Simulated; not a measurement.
# Charge state 0 of Cr_B in BP (F-43m), part 2 of 2

Wanted: the geometry of Cr_B at charge 0 in BP (F-43m), and the states that it brings. We take a cell of 64 host atoms with 1 B taken out and 1 Cr put in.

Plane-wave PAW DFT, HSE06; relaxation and single points of a defect supercell.

So far: The starting structure; Geometry, HSE06.

In doubt: the hybrid run may have settled on a false gap or state (step 2), so the values of those runs are not to be relied on; a hybrid run on one k-point (steps 2, 3), which bears on gaps, levels and energies.

## Step 2: Geometry, HSE06 (continued)

Level of this step: plane-wave PAW DFT, HSE06; relaxation of all atoms of a defect supercell.

The steps of the relaxation:

```
step  energy less that of the first step (eV)  largest force component (eV/Å)
   1                                   0.0000                          5.1940
   2                                  -3.9594                          1.7281
   3                                  -4.4662                          0.8462
   4                                  -4.6195                          0.2524
   5                                  -4.6339                          0.2075
   6                                  -4.6514                          0.1089
   7                                  -4.6609                          0.1134
   8                                  -4.6678                          0.0381
   9                                  -4.6685                          0.0245
  10                                  -4.6686                          0.0190
  11                                  -4.6687                          0.0012
  12                                  -4.6687                          0.0012
```

The atoms that moved most (Å, from the sites as typed, ahead of the random displacement, the mean shift of all atoms taken out):

| atom | dx | dy | dz | length |
| --- | --- | --- | --- | --- |
| P31 | -0.278 | 0.278 | -0.278 | 0.481 |
| Cr57 | -0.140 | 0.140 | -0.140 | 0.242 |
| P53 | 0.111 | -0.111 | -0.061 | 0.169 |
| P8 | -0.061 | -0.111 | 0.111 | 0.169 |
| P46 | 0.111 | 0.061 | 0.111 | 0.169 |
| B58 | 0.028 | 0.059 | -0.059 | 0.088 |
| B28 | -0.059 | -0.028 | -0.059 | 0.087 |
| B27 | -0.059 | 0.059 | 0.028 | 0.087 |

The largest force component ends at 0.0012 eV/Å, within the tolerance of 0.01 eV/Å. The energy fell by 4.67 eV, counted from the randomly displaced start.

Neighbours of Cr57 at the end:

| atom | distance (Å) |
| --- | --- |
| P31 | 2.196 |
| P8 | 2.218 |
| P46 | 2.218 |
| P53 | 2.218 |
| B28 | 3.086 |
| B27 | 3.086 |
| B58 | 3.086 |
| B19 | 3.233 |
| B12 | 3.233 |
| B60 | 3.233 |
| B59 | 3.233 |
| B50 | 3.233 |
| B42 | 3.233 |

## Step 3: Single point

This run also reports how far each state near the gap is spread, and the spin density at the nuclei.

File q0_M3.point/input.yaml:

```yaml
crystal:
  checkpoint: "../q0_M3.relax_smeared.run"
  host: checkpoint
basis:
  ecutwfc: 420
  xc_grid: 2
hamiltonian:
  xc: hse06
kpoints:
  mp_grid: { grid: [1, 1, 1] }
magnetization:
  spin_polarized: true
  initial_magnetization: 3
  spin_locking: { lock_magnetization: hard }
scf:
  occupations: { method: fermi_dirac, width: 0.01 }
  max_iter: 80
output:
  forces: true
  eigenvalues: true
  charged_corrections:
    epsilon: 9.3
    static_epsilon: 9.45
    defect_position: [0.5, 0.5, 0.5]
  eigenstates: { localisation: true }
  populations: true
  efg: {}
  write_density: true
  write_potential: true
  volumetric_format: npy
checkpoint:
  read: "../q0_M3.relax_smeared.run"
  write: "../q0_M3.point.run"
  compress: false
  write_wavefunctions: false
  write_every: 100000
```

Started as:

```
dft run input.yaml --threads 4 --pin off --max-ram 11304MiB --backend cpu --events-out ev --progress --plain --runs-dir out
```

Numbers of over 12 decimals in the logs are rounded to 6 here.

Output:

```text
[...]
Warning: the structure is left as typed, atoms and lattice, because the structure lies near a more symmetric one, of 6 operations (crystal.symmetry.tolerance = 1.0e-5, fractional), and moving it onto that would take the farthest atom 1.00 tolerances from [...]
crystal.checkpoint: the structure is that of <dir>, a `relax` run, at its step 12: its result, under hse06 at a charge of 0 e; 64 atoms read, 1 with a starting moment; crystal.structure_sha256 for this input is
[...]
Crystal: 64 atoms, lattice volume = 738.856 Å³
Basis set: ecut = 420 eV, 14411 PW (Γ), exchange–correlation on 128×128×128 points (8 copies of the dense FFT grid, shifted against one another)
Bands: 199, of which v1, the nominal top of the filled ones, is band 134 counted from 1 (133 counted from 0)
Symmetry: 1 space group operations
[...]
k-points: 1
[...]
Stability of the state it starts from, as read at its close in the collinear treatment: not read, because the functional holds exact exchange (a hybrid, or Hartree-Fock), whose exchange loop this test does not read (fock_operator); its run was given moments
[...]
Frozen-core exchange: fock
[...]
SCF iter   2: F=-32431.409230 eV  HF=-32431.409230 eV  |F-HF|=2.76e-10  |Δ(HF+E_count)|=  1.46e-11  Δρ=8.79e-8 (↑5.56e-8 ↓8.79e-8)  dr2=2.88e-10  dr2_m=4.74e-12  M=3.000 μB ∫|m|=3.949 μB  ethr=5.03e-12 (applied; sched 1.00e-12)  ⟨swp⟩=2.0  Hψ=665  notcnv=0
SCF 1 converged in 2 iterations: F = -32431.409230 eV  dr2 = 2.88e-10
[...]
hybrid outer 1: dexx = +2.285e-11 eV, tail = 6.37e-10 eV
[...]
SCF iter   1: F=—  HF=-32431.409230 eV  |F-HF|=—  |Δ(HF+E_count)|=         —  Δρ=1.18e-7 (↑1.17e-7 ↓1.18e-7)  dr2=7.23e-10  dr2_m=3.22e-12  M=3.000 μB ∫|m|=3.949 μB  β_m=0.30  ethr=6.95e-12 (applied; sched 1.19e-12)  ⟨swp⟩=11.5  Hψ=916  notcnv=0
[...]
SCF iter   3: F=-32431.409230 eV  HF=-32431.409230 eV  |F-HF|=2.91e-11  |Δ(HF+E_count)|=  1.06e-10  Δρ=6.27e-8 (↑6.27e-8 ↓1.64e-8)  dr2=3.44e-11  dr2_m=9.91e-12  M=3.000 μB ∫|m|=3.949 μB  ethr=5.03e-12 (applied; sched 1.00e-12)  ⟨swp⟩=2.0  Hψ=665  notcnv=0
SCF 2 converged in 3 iterations: F = -32431.409230 eV  dr2 = 3.44e-11
[...]
Magnetization: 3.0000 μB (135.0000 up, 132.0000 down)
Absolute magnetization: 3.9584 μB (∫|ρ↑−ρ↓|, with the PAW one-centre terms)
[...]
Per-site moments (μB) at R_I (Å): [(1.2030033078734164e-5, 0.807953), (-0.000256205, 0.806163), (2.731434049180379e-5, 0.806260), [... 61 left out ...]
Free energy (F): -32431.409230 eV
[...]
Internal energy: -32431.409230 eV  (E = F + TS)
E sigma→0 (E₀):  -32431.409230 eV
Fermi energy:    10.615605 (↑ 10.687255, ↓ 10.186851) eV
[...]
--- Forces (eV/Å), atoms counted from 1 ---
  atom   1  B      0.00010243     0.00005703     0.00010647
  atom   2  B     -0.00029983     0.00012923    -0.00008875
  [... 5 atoms left out ...]
  atom   8  P      0.00007275     0.00011043    -0.00029935
  [... 10 atoms left out ...]
  atom  19  B     -0.00037226     0.00047601     0.00050019
  [... 11 atoms left out ...]
  atom  31  P     -0.00028462     0.00010071     0.00031880
  [... 10 atoms left out ...]
  atom  42  B      0.00021009    -0.00031214    -0.00082981
  [... 3 atoms left out ...]
  atom  46  P     -0.00032639    -0.00093340    -0.00019573
  [... 3 atoms left out ...]
  atom  50  B      0.00040917     0.00081114     0.00002011
  [... 2 atoms left out ...]
  atom  53  P     -0.00056935     0.00047043     0.00121116
  [... 3 atoms left out ...]
  atom  57  Cr     0.00021273     0.00019965    -0.00022537
  [... 1 atom left out ...]
  atom  59  B     -0.00053754    -0.00023516     0.00036885
  atom  60  B     -0.00051410    -0.00043182     0.00008189
  [... 4 atoms left out ...]
  max |Σ_I F_I| component: 1.56e-6 eV/Å
--- PAW observables at the nuclei: V_zz in 10²¹ V/m², potentials from the cell's mean, atoms counted from 1 ---
  [... 14 lines on atoms farther from the defect left out ...]
  atom   8  P  V_zz =    -3.324442   η = 0.3723   by run symmetry: allowed
            electrostatic potential = -1496.319863 V   contact ρ = 15997.578437 e/Å³   contact ρ_s (e/Å³): all electrons -0.826714, valence -0.787997
  [... 20 lines on atoms farther from the defect left out ...]
  atom  19  B  V_zz =    +0.110773   η = 0.4575   by run symmetry: allowed
[...]
atom  31  P  V_zz =    -9.414899   η = 0.0002   by run symmetry: allowed
[...]
atom  42  B  V_zz =    +0.110671   η = 0.4568   by run symmetry: allowed
[...]
atom  46  P  V_zz =    -3.321938   η = 0.3720   by run symmetry: allowed
[...]
atom  50  B  V_zz =    +0.110714   η = 0.4575   by run symmetry: allowed
[...]
atom  53  P  V_zz =    -3.322135   η = 0.3721   by run symmetry: allowed
[...]
atom  57  Cr V_zz =   -11.510341   η = 0.0001   by run symmetry: allowed
[...]
atom  59  B  V_zz =    +0.110686   η = 0.4562   by run symmetry: allowed
[...]
atom  60  B  V_zz =    +0.110729   η = 0.4564   by run symmetry: allowed
[...]
--- Band table (eV) ---
[...]
--- Löwdin populations: 64 sites ---
  site symbol       q [e]    m [muB]
     0      B      3.6941     0.0013
     1      B      3.6984    -0.0006
  [... 5 atoms left out ...]
     7      P      4.4877    -0.1371
  [... 10 atoms left out ...]
    18      B      3.7048     0.0171
  [... 11 atoms left out ...]
    30      P      4.6657     0.1025
  [... 10 atoms left out ...]
    41      B      3.7048     0.0171
  [... 3 atoms left out ...]
    45      P      4.4876    -0.1371
  [... 3 atoms left out ...]
    49      B      3.7048     0.0171
  [... 2 atoms left out ...]
    52      P      4.4876    -0.1371
  [... 3 atoms left out ...]
    56     Cr     13.4664     3.0156
  [... 1 atom left out ...]
    58      B      3.7048     0.0171
    59      B      3.7048     0.0171
  [... 4 atoms left out ...]
  spilling = 0.007989 (of n_electrons = 267.000000)
```

It took 1.8 min on 4 threads of Arm Neoverse V1, shared host; peak memory 1.8 GiB.

In the SCF lines HF is the Harris–Foulkes energy and dr2 the Hartree energy of the density residual, in eV; the loop may stop once dr2 is under the threshold and the program's other checks hold. Hψ counts applications of the Hamiltonian.

States next to the filling edge at the first k-point, on the run's own zero (eigenstates.tsv). The participation number counts the atoms that a state is spread over, of 64; bands count from 0.

```csv
spin,band,energy (eV),occupation,participation,largest share on,share
down,126,7.765,1.00,14.4,P8,0.17
down,127,7.765,1.00,14.4,P53,0.16
down,128,8.234,1.00,12.6,P31,0.23
down,129,9.146,1.00,56.5,Cr57,0.06
down,130,9.146,1.00,56.5,Cr57,0.06
down,131,9.238,1.00,43.6,Cr57,0.09
down,132,11.143,0.00,35.1,Cr57,0.12
down,133,11.143,0.00,35.1,Cr57,0.12
down,134,11.372,0.00,54.5,Cr57,0.06
down,135,11.506,0.00,56.9,Cr57,0.05
down,136,11.506,0.00,56.9,Cr57,0.05
up,129,7.669,1.00,8.4,Cr57,0.32
up,130,7.669,1.00,8.4,Cr57,0.32
up,131,8.755,1.00,42.2,Cr57,0.09
up,132,8.987,1.00,52.4,Cr57,0.07
up,133,8.987,1.00,52.4,Cr57,0.07
up,134,10.095,1.00,13.3,P31,0.18
up,135,11.286,0.00,22.9,Cr57,0.16
up,136,11.286,0.00,22.9,Cr57,0.16
up,137,11.460,0.00,55.6,Cr57,0.03
up,138,11.460,0.00,55.6,Cr57,0.03
up,139,11.476,0.00,56.9,P39,0.03
```

Under HSE06 at the zone centre alone, the highest filled state is spin up, spread over 13 of 64 atoms, and the lowest empty one, 1.05 eV above it, is spin down, spread over 35 of 64 atoms.

Löwdin populations of the atoms near the centre, and their excess over far atoms of the same element, which can also hold differences between inequivalent host sites (the log counts sites from 0):

```csv
atom,distance from the centre (Å),electrons,excess
Cr57,0.24,13.466,-
P53,2.12,4.488,0.262
P46,2.12,4.488,0.262
P8,2.12,4.488,0.263
P31,2.44,4.666,0.441
B60,3.22,3.705,0.001
B59,3.22,3.705,0.001
B50,3.22,3.705,0.001
```

The largest moments in the atoms' spheres: Cr57 2.38, P53 -0.04, P46 -0.04, P8 -0.04, B34 0.02, B44 0.02 μB.

Isotropic hyperfine couplings from the contact spin densities (Fermi contact term with core polarisation, no dipolar part), the largest:

```csv
atom,isotope,distance from the centre (Å),contact spin density (e/Å³),A (MHz)
P46,31P,2.12,-0.827,-74.0
P8,31P,2.12,-0.827,-74.0
P53,31P,2.12,-0.827,-74.0
Cr57,53Cr,0.24,-1.71,21.3
P32,31P,4.96,0.183,16.4
P29,31P,4.96,0.183,16.4
P30,31P,4.96,0.183,16.4
P7,31P,4.95,0.102,9.1
P47,31P,4.94,0.102,9.1
P55,31P,4.94,0.102,9.1
```

Spin density in the ac plane at fractional y = 0.500, through the centre, with atoms of B and Cr within 0.45 Å of it.

Values in e/Å³, 13 rows by 16 columns, each cell a mean:
```
0.0 0.0 0.0 0.0 0.0 0.0 0.0 0.0 0.0 0.0 0.0 0.0 0.0 0.0 0.0 0.0
0.0 0.0 0.0 0.0 0.0 0.0 0.0 0.0 0.0 0.0 0.0 0.0 0.0 0.0 0.0 0.0
0.0 0.0 0.0 0.0 0.0 0.0 0.0 0.0 0.0 0.0 0.0 0.0 0.0 0.0 0.0 0.0
0.0 0.0 0.0 0.0 0.0 0.0 0.0 0.0 0.0 0.0 0.0 0.0 0.0 0.0 0.0 0.0
0.0 0.0 0.0 0.0 0.0 0.0 0.0 0.1 0.1 0.0 0.0 0.0 0.0 0.0 0.0 0.0
0.0 0.0 0.0 0.0 0.0 0.0 0.2 1.1 1.0 0.2 0.0 0.0 0.0 0.0 0.0 0.0
0.0 0.0 0.0 0.0 0.0 0.1 0.4 1.8 1.5 0.3 0.0 0.0 0.0 0.0 0.0 0.0
0.0 0.0 0.0 0.0 0.0 0.0 0.1 0.2 0.2 0.1 0.0 0.0 0.0 0.0 0.0 0.0
0.0 0.0 0.0 0.0 0.0 0.0 0.0 0.0 0.0 0.0 0.0 0.0 0.0 0.0 0.0 0.0
0.0 0.0 0.0 0.0 0.0 0.0 0.0 0.0 0.0 0.0 0.0 0.0 0.0 0.0 0.0 0.0
0.0 0.0 0.0 0.0 0.0 0.0 0.0 0.0 0.0 0.0 0.0 0.0 0.0 0.0 0.0 0.0
0.0 0.0 0.0 0.0 0.0 0.0 0.0 0.0 0.0 0.0 0.0 0.0 0.0 0.0 0.0 0.0
0.0 0.0 0.0 0.0 0.0 0.0 0.0 0.0 0.0 0.0 0.0 0.0 0.0 0.0 0.0 0.0
```
Columns run along a (9.0 Å), rows up along c (9.0 Å). Atoms in or near the plane, at fractional coordinates: B at (0.00, 0.00), B at (0.25, 0.25), B at (0.00, 0.50), B at (0.24, 0.76), B at (0.50, 0.00), B at (0.75, 0.25), Cr at (0.48, 0.52), B at (0.75, 0.75).

Valence density in the ac plane at fractional y = 0.500, through the centre, with atoms of B and Cr within 0.45 Å of it. It is the smooth field of the valence electrons, not physical close to the nuclei.

Ten steps, logarithmic in the rise over the least value, from '_' (0 e/Å³) to '@' (18 e/Å³), each cell a mean:
```
::--::..__________..::--::----::..________..::::--
--::::....______....::::::::::::..________..::::::
::::::::..............::::::::::..............::::
......::::::::::::..............::::::::::::......
____..::::------::....________..::::------::..____
____..::::--::--::..__________..::--::::--::..____
____....::--::--::..__________..::::::::--::..____
____....::::::::::..________....::::::::::::....__
......................................::::::......
::::::......____....::==++==::......__......::::::
----::..__________..==##%%##==....________..::::--
::--::..__________::++%%@@%%==..__________..::--::
::--::..__________..==##%%**--....________..::::--
--::::....______....::--==--::....________..::::::
::::::........................................::::
........::::::::::......____......::::::::::......
____....::------::....________..::::----::::..____
______..::--::--::..__________..::--::::--::..____
____....::--::--::....________..::--::::--::..____
____....::::--::::::..______....::::----::::....__
........::::::::::................::::::::::......
::::::..............::::::::::::............::::::
----::....________..::------::::..________..::::--
::--::..__________..::--::::--::..________..::--::
```
Columns run along a (9.0 Å), rows up along c (9.0 Å). Atoms in or near the plane, at fractional coordinates: B at (0.00, 0.00), B at (0.25, 0.25), B at (0.00, 0.50), B at (0.24, 0.76), B at (0.50, 0.00), B at (0.75, 0.25), Cr at (0.48, 0.52), B at (0.75, 0.75).

Electrostatic potential energy in the ac plane at fractional y = 0.500, through the centre, with atoms of B and Cr within 0.45 Å of it. With pseudopotentials it is smooth inside the atoms' cores, unlike the true potential.

Ten even steps from '0' (-45 eV) to '9' (12 eV), each cell a mean:
```
0489999999840169999999971
6899999999986789999999987
9999999999999999999999999
9999988899999999998899999
9999832589999999973369999
9999600279999999950048999
9999731489999999961158999
9999977899999999987689999
9999999999988899999999999
8999999999754689999999998
3689999998522369999999984
0289999998422258999999960
0489999998532369999999971
6899999999866789999999987
9999999999999999999999999
9999988999999999998899999
9999853589999999974479999
9999710179999999950048999
9999720279999999961048999
9999875789999999986689999
9999999999999999999999999
8999999999998899999999998
3689999999863489999999974
0389999999830059999999960
```
Columns run along a (9.0 Å; values clipped at the 3rd and 97th percentile), rows up along c (9.0 Å). Atoms in or near the plane, at fractional coordinates: B at (0.00, 0.00), B at (0.25, 0.25), B at (0.00, 0.50), B at (0.24, 0.76), B at (0.50, 0.00), B at (0.75, 0.25), Cr at (0.48, 0.52), B at (0.75, 0.75).

From the caveats of place-levels on the HSE06 run of this state at the zone centre alone, each cut to its opening words:

- charge 0 (3 μB): its only k-point is the zone centre, where a defect's energies can be off by tenths of an eV or more
- charge 0 (3 μB): its displacements don't fall off away from the defect: farther atoms stand 0.018 Å off the host's places
- charge 0 (3 μB): flagged: stability check not made

## Step 4: What came out

```json
{
  "charge": "0",
  "total moment": "3.00 μB, locked in the input",
  "energy over the lowest state of this charge, uncorrected": "0.04 eV",
  "energy gained in the first finished relaxation of this state as set up": "4.67 eV, from the randomly displaced start",
  "largest displacement from the ideal sites": "0.48 Å",
  "neighbours of Cr57": "P 2.20, P 2.22, P 2.22, P 2.22, B 3.09, B 3.09, B 3.09 Å",
  "move of Cr57 off its site": "0.24 Å",
  "highest filled state at the first k-point": "spin up, spread over 13 of 64 atoms",
  "lowest empty state at the first k-point": "1.05 eV above it, spin down, spread over 35 of 64 atoms",
  "largest moment in an atom's sphere": "2.38 μB on Cr57",
  "largest contact hyperfine coupling": "-74 MHz (31P, P46)"
}
```

**Reading.** At charge 0 the cell relaxes by 4.67 eV from its start (a figure that depends in part on that start) in its first finished relaxation; after the last one (HSE06) atoms stand up to 0.48 Å from the ideal sites; at the first k-point the highest filled state is spread over 13 of 64 atoms and the lowest empty one lies 1.05 eV above it. place-levels (HSE06) holds charge 0 at 1 μB (lowest) and 3 μB (0.04 eV over the lowest). Another run of this charge, with another spin or start, lies 0.04 eV lower under HSE06 at the zone centre alone, a margin that sampling or further relaxation can turn. The energy fell by 4.669 eV from the randomly displaced start; against the sites as typed, P31 ends farthest off, by 0.48 Å, once the mean shift is taken out. Keep in mind: sampling at the zone centre alone can move energies of charged and open-shell states by tenths of an eV or more in cells of this size.

[Logs are printed without paths, hosts, clocks, repeated set-up lines and the standing remarks that a program may print on its own settings, such as how far it seeks lower states.]

[Hosts, paths, dates, database ids (printed as entryN), source tags and the programs' standing remarks are cut or masked in the printed files.]

[A defect's name tells the site on which it was built; relaxed atoms can leave that site.]

[For some hosts the program warned that the k-mesh of the response run may be too coarse for force constants and the static dielectric constant; such warnings are not shown here.]
